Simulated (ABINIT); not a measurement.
An input for ABINIT 10.8.3 (SnS2 (P-3m1)):

```
acell 3*1.0 Angstrom
rprim 
  3.645599877581 0.000000028408 0.000000000000
  -1.822799963392 3.157182091815 0.000000000000
  0.000000000000 0.000000000000 5.893400000000
ntypat 2
znucl 50 16
natom 3
typat 1 2 2
xred 
  0.000000000000 0.000000000000 0.000000000000
  0.333333333333 0.666666666667 0.252321583226
  0.666666666667 0.333333333333 0.747678416774
pp_dirpath "pseudos"
pseudos "Sn.upf, S.upf"
ecut 38
nspinor 2
ngkpt 3 3 2
nshiftk 1
shiftk 0 0 0
kptopt 1
chksymbreak 0
istwfk *1
occopt 1
irdwfk 1
optdriver 4
nband 156
gwcalctyp 0
ecutsigx 38
symsigma 0
nkptgw 2
kptgw 
  0.0000000000 0.0000000000 0.0000000000
  0.3333333333 0.0000000000 0.5000000000
bdgw 
  31 38
  31 38
ecuteps 4.4
irdscr 1
ppmodel 1
indata_prefix "in"
outdata_prefix "out"
tmpdata_prefix "tmp"
```

```sh
OMP_NUM_THREADS=1 mpirun -n 4 abinit run.abi > log
```

**Question.** How long will it take on 4 MPI ranks of Arm Neoverse V2, shared host, and how much memory?

It took 51 s; on shared hardware allow 25 s to 1.7 min. Peak host memory was 1.3 GiB.

[Paths, hosts, dates, memory and timing lines, banners, echoed tables and standing remarks are left out of the program output.]

[Logs are printed without paths, hosts, clocks, repeated set-up lines and the standing remarks that a program may print on its own settings, such as how far it seeks lower states.]

[Runs of the session that timed out or met a known fault of the program may be left out.]

[Hosts, paths, dates, database ids (printed as entryN), source tags and the programs' standing remarks are cut or masked in the printed files.]

[G0W0 gaps are taken among the corrected bands and points alone; a level outside them can change the order at an edge.]

[Where the unnamed code stands beside ABINIT at settings called matched, ABINIT's density can come from a denser mesh and the files from another edition; pairs whose starting gaps differed by over 0.03 eV were left out, so agreement reads better than it is.]
